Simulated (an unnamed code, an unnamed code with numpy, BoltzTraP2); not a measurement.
## Strain and the band edges of AlN

Aim: how do the band edges of AlN move and split under small strains?

Method: DFT PBEsol, scalar-relativistic, plane waves, PAW, in the unnamed code.

This is a report of a sequence of runs, with most program output left out.

### Step 1. The structure

The structure is cubic, space group F-43m (No. 216). The conventional cell has a = 4.368 Å, b = 4.368 Å, c = 4.368 Å, α = 90.00°, β = 90.00°, γ = 90.00°. Nearest to Al lie 4 N at 1.89 Å. Nearest to N lie 4 Al at 1.89 Å. Farther neighbours and most contacts between anions are not listed.

Coordinates:

```cif
data_structure
_symmetry_space_group_name_H-M 'F-43m'
_symmetry_Int_Tables_number 216
_cell_length_a 4.3680
_cell_length_b 4.3680
_cell_length_c 4.3680
_cell_angle_alpha 90.000
_cell_angle_beta 90.000
_cell_angle_gamma 90.000
_cell_volume 83.34
loop_
_atom_site_label
_atom_site_type_symbol
_atom_site_symmetry_multiplicity
_atom_site_Wyckoff_symbol
_atom_site_fract_x
_atom_site_fract_y
_atom_site_fract_z
_atom_site_occupancy
Al1 Al 4 a 0.00000 0.00000 0.00000 1
N1 N 4 d 0.25000 0.25000 0.75000 1
```

### Step 2. The cell as tabulated

The cell keeps its given size, so that the results do not carry the functional's error in volume. Symmetry or small forces leave the ions in place.

input.yaml reads:

```yaml
crystal:
  lattice:
    - [0.0, 2.183994, 2.183994]
    - [2.183994, 0.0, 2.183994]
    - [2.183994, 2.183994, 0.0]
  atoms:
    - { symbol: Al, position: [0.0, 0.0, 0.0] }
    - { symbol: "N", position: [0.25, 0.25, 0.25] }
kpoints:
  mp_grid: { grid: [10, 10, 10] }
hamiltonian:
  xc: pbesol
scf:
  occupations: { method: gaussian, width: 0.02 }
output:
  forces: true
  stress: true
  eigenvalues: true
  populations: true
```

Launch:

```console
> dft run input.yaml --threads 4 --pin off --max-ram 9216MiB --backend cpu --events-out ev --progress --plain --runs-dir out
```

Elapsed: 0.55 s, on 4 threads of Arm Neoverse V1, shared host; peak memory 0.27 GiB.

Numbers from this step:

| Property | Result |
| --- | --- |
| free energy | -905.9132 eV |
| pressure | 1.349 GPa |
| energy per atom | -452.9566 eV |
| volume per atom | 10.42 Å³ |
| VBM k | 0, 0, 0 |
| CBM k | 0, -0.5, -0.5 |
| gap on the ground-state mesh | 3.196 eV |
| direct gap on the ground-state mesh | 4.117 eV |

At this level the gap is 3.20 eV on the k-mesh of the self-consistent run, which can miss the band edges.

### Step 3. Curvature at the band edges

Central differences along 13 directions give the curvature at each extremum. Two step lengths are used, which the caption names.

input.yaml, the sections that differ from step 2:

```yaml
scf:
  occupations: { method: gaussian, width: 0.01 }
  n_extra_bands: 8
output:
  eigenvalues: true
  eigenstates:
    kpoints:
      - [0.0, -0.5, -0.5]
      - [0.0, -0.497219252, -0.497219252]
      - [0.002780748, -0.5, -0.497219252]
      - [0.002780748, -0.497219252, -0.5]
      - [0.001966285, -0.498033715, -0.496067429]
      - [-0.001966285, -0.498033715, -0.5]
      - [0.001966285, -0.496067429, -0.498033715]
      - [-0.001966285, -0.5, -0.498033715]
      [... 151 more points cut here ...]
checkpoint:
  read: start.run
  write: ck
  compress: false
  write_wavefunctions: false
  write_every: 100000
# crystal, kpoints, hamiltonian: as in step 2
```

Elapsed: 1.2 s, on 4 threads; peak memory 0.26 GiB.

This step gave:

| Item | Value |
| --- | --- |
| free energy | -905.9131 eV |
| gap | 3.196 eV |
| least direct gap at the extrema | 4.117 eV |

Principal masses from central differences at 0.008 and 0.03 1/Å; none where several bands meet, where no mass tensor could be fitted or where the gap at the point is too small for a parabola. Band extrema:

```csv
band,point,k1,k2,k3,valleys in the zone,degeneracy,E - E_VBM (eV),direct gap there (eV),m1 (m_e),m2 (m_e),m3 (m_e),DOS mass of one valley (m_e),conductivity mass (m_e),non-parabolicity (1/eV)
conduction,X,0,-0.5,-0.5,3,1,3.196,4.984,0.318,0.318,0.521,0.375,0.366,-
conduction,Γ,0,0,0,1,1,4.117,4.117,0.286,0.286,0.286,0.286,0.286,-
valence,Γ,0,0,0,1,3,0,4.117,-,-,-,-,-,-
```

The refined gap is 3.196 eV, within a few meV of the value on the ground-state mesh. The valence top is threefold here, which spin–orbit coupling would split.

### Step 4. Strained cell: uniform, +0.5 %

Uniform scaling of the cell gives the volume potentials and the stiffness against it.

The cell differs from the one that the last finished run ended in (a 3.089 → 3.104 Å, b 3.089 → 3.104 Å, c 3.089 → 3.104 Å).

input.yaml reads:

```yaml
crystal:
  lattice:
    - [0.0, 2.19491397, 2.19491397]
    - [2.19491397, 0.0, 2.19491397]
    - [2.19491397, 2.19491397, 0.0]
  atoms:
    - { symbol: Al, position: [0.0, 0.0, 0.0] }
    - { symbol: "N", position: [0.25, 0.25, 0.25] }
kpoints:
  mp_grid: { grid: [8, 8, 8] }
hamiltonian:
  xc: pbesol
scf:
  occupations: { method: gaussian, width: 0.01 }
  n_extra_bands: 8
output:
  forces: true
  stress: true
  eigenvalues: true
  eigenstates:
    kpoints: [[0.0, 0.5, 0.5], [0.5, 0.0, 0.5], [0.5, 0.5, 0.0], [0.0, 0.0, 0.0]]
  write_potential: true
  volumetric_format: npy
```

It took 0.56 s on 4 threads; peak memory 0.26 GiB; 1.5 s of CPU time.

From the run's Fermi level; bands 1 to 4 are filled. Levels at the listed points:

```csv
k1,k2,k3,band 2 (eV),band 3 (eV),band 4 (eV),band 5 (eV),band 6 (eV),band 7 (eV)
0,0.5,0.5,-6.492,-3.366,-3.366,1.594,6.8,12.07
0.5,0,0.5,-6.492,-3.366,-3.366,1.594,6.8,12.07
0.5,0.5,0,-6.492,-3.366,-3.366,1.594,6.8,12.07
0,0,0,-1.594,-1.594,-1.594,2.392,10.73,10.73
```

The pressure is -1.64 GPa.

The run ends at a pressure of -1.64 GPa.

### Step 5. Strained cell: uniform, -0.5 %

The same strain reversed: the difference of the two runs gives the linear term.

The cell differs from the one that the last finished run ended in (a 3.104 → 3.073 Å, b 3.104 → 3.073 Å, c 3.104 → 3.073 Å).

Edit input.yaml of step 4 so:

```diff
@@ -2,5 +2,5 @@
   lattice:
-    - [0.0, 2.19491397, 2.19491397]
-    - [2.19491397, 0.0, 2.19491397]
-    - [2.19491397, 2.19491397, 0.0]
+    - [0.0, 2.17307403, 2.17307403]
+    - [2.17307403, 0.0, 2.17307403]
+    - [2.17307403, 2.17307403, 0.0]
   atoms:
```

Wall time 0.55 s (4 threads); peak memory 0.26 GiB; 1.5 s of CPU time.

From the run's Fermi level; bands 1 to 4 are filled. Levels at the listed points:

```csv
k1,k2,k3,band 2 (eV),band 3 (eV),band 4 (eV),band 5 (eV),band 6 (eV),band 7 (eV)
0,0.5,0.5,-6.591,-3.405,-3.405,1.601,6.973,12.46
0.5,0,0.5,-6.591,-3.405,-3.405,1.601,6.973,12.46
0.5,0.5,0,-6.591,-3.405,-3.405,1.601,6.973,12.46
0,0,0,-1.601,-1.601,-1.601,2.648,11.01,11.01
```

The pressure is 4.53 GPa.

The run ends at a pressure of 4.53 GPa.

### Step 6. Strained cell: along z, +0.5 %

A stretch along z lowers the symmetry: it can split degenerate edges and shift valleys on the z axis against those on x and y.

The cell differs from the one that the last finished run ended in (a 3.073 → 3.096 Å, b 3.073 → 3.096 Å, c 3.073 → 3.089 Å).

Edit input.yaml of step 5 so:

```diff
@@ -2,5 +2,5 @@
   lattice:
-    - [0.0, 2.17307403, 2.17307403]
-    - [2.17307403, 0.0, 2.17307403]
-    - [2.17307403, 2.17307403, 0.0]
+    - [0.0, 2.183994, 2.19491397]
+    - [2.183994, 0.0, 2.19491397]
+    - [2.183994, 2.183994, 0.0]
   atoms:
```

Elapsed: 0.76 s, on 4 threads; peak memory 0.28 GiB; 2.3 s of CPU time.

From the run's Fermi level; bands 1 to 4 are filled. Levels at the listed points:

```csv
k1,k2,k3,band 2 (eV),band 3 (eV),band 4 (eV),band 5 (eV),band 6 (eV),band 7 (eV)
0,0.5,0.5,-6.509,-3.393,-3.392,1.589,6.832,12.23
0.5,0,0.5,-6.509,-3.393,-3.392,1.589,6.832,12.23
0.5,0.5,0,-6.557,-3.352,-3.352,1.612,6.908,12.14
0,0,0,-1.61,-1.589,-1.589,2.477,10.82,10.82
```

The run ends at a pressure of 0.33 GPa.

### Step 7. Strained cell: along z, -0.5 %

The opposite sign, so that central differences cancel the even orders.

The cell differs from the one that the last finished run ended in (a 3.096 → 3.081 Å, b 3.096 → 3.081 Å, γ 59.8 → 60.2°).

Edit input.yaml of step 6 so:

```diff
@@ -2,4 +2,4 @@
   lattice:
-    - [0.0, 2.183994, 2.19491397]
-    - [2.183994, 0.0, 2.19491397]
+    - [0.0, 2.183994, 2.17307403]
+    - [2.183994, 0.0, 2.17307403]
     - [2.183994, 2.183994, 0.0]
```

It took 0.74 s on 4 threads; peak memory 0.28 GiB.

From the run's Fermi level; bands 1 to 4 are filled. Levels at the listed points:

```csv
k1,k2,k3,band 2 (eV),band 3 (eV),band 4 (eV),band 5 (eV),band 6 (eV),band 7 (eV)
0,0.5,0.5,-6.574,-3.378,-3.377,1.608,6.941,12.3
0.5,0,0.5,-6.574,-3.378,-3.377,1.608,6.941,12.3
0.5,0.5,0,-6.525,-3.419,-3.419,1.585,6.865,12.39
0,0,0,-1.605,-1.605,-1.585,2.562,10.92,10.92
```

The run ends at a pressure of 2.38 GPa.

### Step 8. Strained cell: shear along [111], +0.5 %

A shear along [111] gives the trigonal potential and C44. The ions follow it, since the sublattices can shift against each other.

The cell differs from the one that the last finished run ended in (a 3.081 → 3.104 Å, b 3.081 → 3.104 Å, c 3.089 → 3.104 Å, α 59.9 → 59.3°, β 59.9 → 59.3°, γ 60.2 → 59.3°).

input.yaml, the sections that differ from step 7:

```yaml
crystal:
  lattice:
    - [0.02183994, 2.19491397, 2.19491397]
    - [2.19491397, 0.02183994, 2.19491397]
    - [2.19491397, 2.19491397, 0.02183994]
  atoms:
    - { symbol: Al, position: [0.0, 0.0, 0.0] }
    - { symbol: "N", position: [0.25, 0.25, 0.25] }
relax:
  adjacent_minimum: "off"
  f_tol: 0.002
  max_steps: 30
# kpoints, hamiltonian, scf, output: as in step 7
```

Run time: 2.3 s. Hardware: 4 threads; peak memory 0.29 GiB; 7.9 s of CPU time.

From the run's Fermi level; bands 1 to 4 are filled. Levels at the listed points:

```csv
k1,k2,k3,band 2 (eV),band 3 (eV),band 4 (eV),band 5 (eV),band 6 (eV),band 7 (eV)
0,0.5,0.5,-6.562,-3.478,-3.333,1.573,6.869,12.23
0.5,0,0.5,-6.562,-3.478,-3.333,1.573,6.869,12.23
0.5,0.5,0,-6.562,-3.478,-3.333,1.573,6.869,12.23
0,0,0,-1.706,-1.573,-1.573,2.492,10.6,10.98
```

The relaxation ends 0.4 meV an atom lower, with a largest force component of 0.0015 eV/Å.

### Step 9. Strained cell: shear along [111], -0.5 %

The cell differs from the one that the last finished run ended in (a 3.104 → 3.073 Å, b 3.104 → 3.073 Å, c 3.104 → 3.073 Å, α 59.3 → 60.7°, β 59.3 → 60.7°, γ 59.3 → 60.7°).

Edit input.yaml of step 8 so:

```diff
@@ -2,5 +2,5 @@
   lattice:
-    - [0.02183994, 2.19491397, 2.19491397]
-    - [2.19491397, 0.02183994, 2.19491397]
-    - [2.19491397, 2.19491397, 0.02183994]
+    - [-0.02183994, 2.17307403, 2.17307403]
+    - [2.17307403, -0.02183994, 2.17307403]
+    - [2.17307403, 2.17307403, -0.02183994]
   atoms:
```

Wall time 2.4 s (4 threads); peak memory 0.29 GiB; 8 s of CPU time.

From the run's Fermi level; bands 1 to 4 are filled. Levels at the listed points:

```csv
k1,k2,k3,band 2 (eV),band 3 (eV),band 4 (eV),band 5 (eV),band 6 (eV),band 7 (eV)
0,0.5,0.5,-6.583,-3.5,-3.352,1.553,6.848,12.21
0.5,0,0.5,-6.583,-3.5,-3.352,1.553,6.848,12.21
0.5,0.5,0,-6.583,-3.5,-3.352,1.553,6.848,12.21
0,0,0,-1.681,-1.681,-1.553,2.472,10.7,10.7
```

The relaxation ends 0.5 meV an atom lower, with a largest force component of 0.0016 eV/Å.

### Step 10. Deformation potentials

Levels of different cells share no zero. Differences between bands need none; single edges are taken against the potential at the nuclei.

This step: DFT PBEsol, scalar-relativistic, plane waves, PAW (unnamed code with numpy post-processing).

This step gave:

- bulk modulus: 205.5 GPa
- conduction volume potential: 2.686 eV, from the electrostatic potential at the nuclei
- valence volume potential: 3.186 eV, from the electrostatic potential at the nuclei
- C11: 290.5 GPa
- C12: 162.6 GPa
- C44: 180.2 GPa
- shear deformation potential b: -1.383 eV (Bir-Pikus, valence band at Γ)
- shear deformation potential d: -5.035 eV (Bir-Pikus, valence band at Γ)
- Ξu of the X valleys: 4.602 eV, Herring-Vogt Xi_u of that conduction valley
- effective acoustic potentials: 4.15, 7.21 eV, electrons and holes, as the scattering model takes them: the volume part, with a shear part where a uniaxial potential or b and d were obtained; below cubic symmetry the r.m.s. over the strain directions that were run, each counted once
- volume deformation potential of the gap: -0.5 eV, dE_gap/dlnV
- pressure coefficient of the gap: 2.4 meV/GPa

Central differences at +-0.005; hydro per unit volume strain; trig: xy = yz = xz; mean over a degenerate set; potential at the nuclei: smooth potential under a Gaussian of 0.2 Å, mean over atoms; neither reference gives absolute potentials. Deformation, by row:

```csv
strain,band,point,kx (Å⁻¹),ky (Å⁻¹),kz (Å⁻¹),"dE/d(strain), from the electrostatic potential at the nuclei (eV)",the same from the deepest semicore band (eV),lowest branch less the mean (eV),highest branch less the mean (eV)
hydro,conduction,X,-1.438,0,0,2.686,-,-,-
hydro,valence,Γ,0,0,0,3.186,-,0,0
zz,conduction,X,-1.438,0,0,1.149,-,-,-
zz,conduction,X,0,0,-1.438,5.751,-,-,-
zz,valence,Γ,0,0,0,3.184,-,-2.767,1.383
trig,conduction,X,-1.438,0,0,-0.003,-,-,-
trig,valence,Γ,0,0,0,0,-,-17.44,8.722
```

One per cent more volume, by uniform scaling, moves the gap of 3.20 eV by -5 meV.

### Step 11. Summary of results

```
bulk modulus                            : 205.5 GPa
conduction volume potential             : 2.686 eV, from the electrostatic potential at the nuclei
valence volume potential                : 3.186 eV, from the electrostatic potential at the nuclei
C11                                     : 290.5 GPa
C12                                     : 162.6 GPa
C44                                     : 180.2 GPa
shear deformation potential b           : -1.383 eV (Bir-Pikus, valence band at Γ)
shear deformation potential d           : -5.035 eV (Bir-Pikus, valence band at Γ)
Ξu of the X valleys                     : 4.602 eV, Herring-Vogt Xi_u of that conduction valley
effective acoustic potentials           : 4.15, 7.21 eV, electrons and holes, as the scattering model takes them: the volume part, with a shear part where a uniaxial potential or b and d were obtained; below cubic symmetry the r.m.s. over the strain directions that were run, each counted once
volume deformation potential of the gap : -0.5 eV, dE_gap/dlnV
pressure coefficient of the gap         : 2.4 meV/GPa
```

What this shows: The gap changes by -0.50 eV per unit of uniform volume strain, and by 2 meV per GPa of hydrostatic pressure. Uniform shrinking of the cell opens the gap. A stretch along a cube axis splits the equivalent conduction valleys, which repopulates them and changes the conductivity mass. Differences between bands need no reference. Shifts of a single edge depend on the reference, and the one used here is not absolute. The cell is held at the given size, where this functional leaves a pressure of 1.3 GPa; gaps, masses and elastic constants belong to that cell. Without spin–orbit coupling the valence top is threefold; the coupling would split off one band and change the heavy-hole masses.

[Launcher and loader lines and one remark on files are left out of these logs.]

[Logs are printed without paths, hosts, clocks, repeated set-up lines and the standing remarks that a program may print on its own settings, such as how far it seeks lower states.]

[Hosts, paths, dates, database ids (printed as entryN), source tags and the programs' standing remarks are cut or masked in the printed files.]
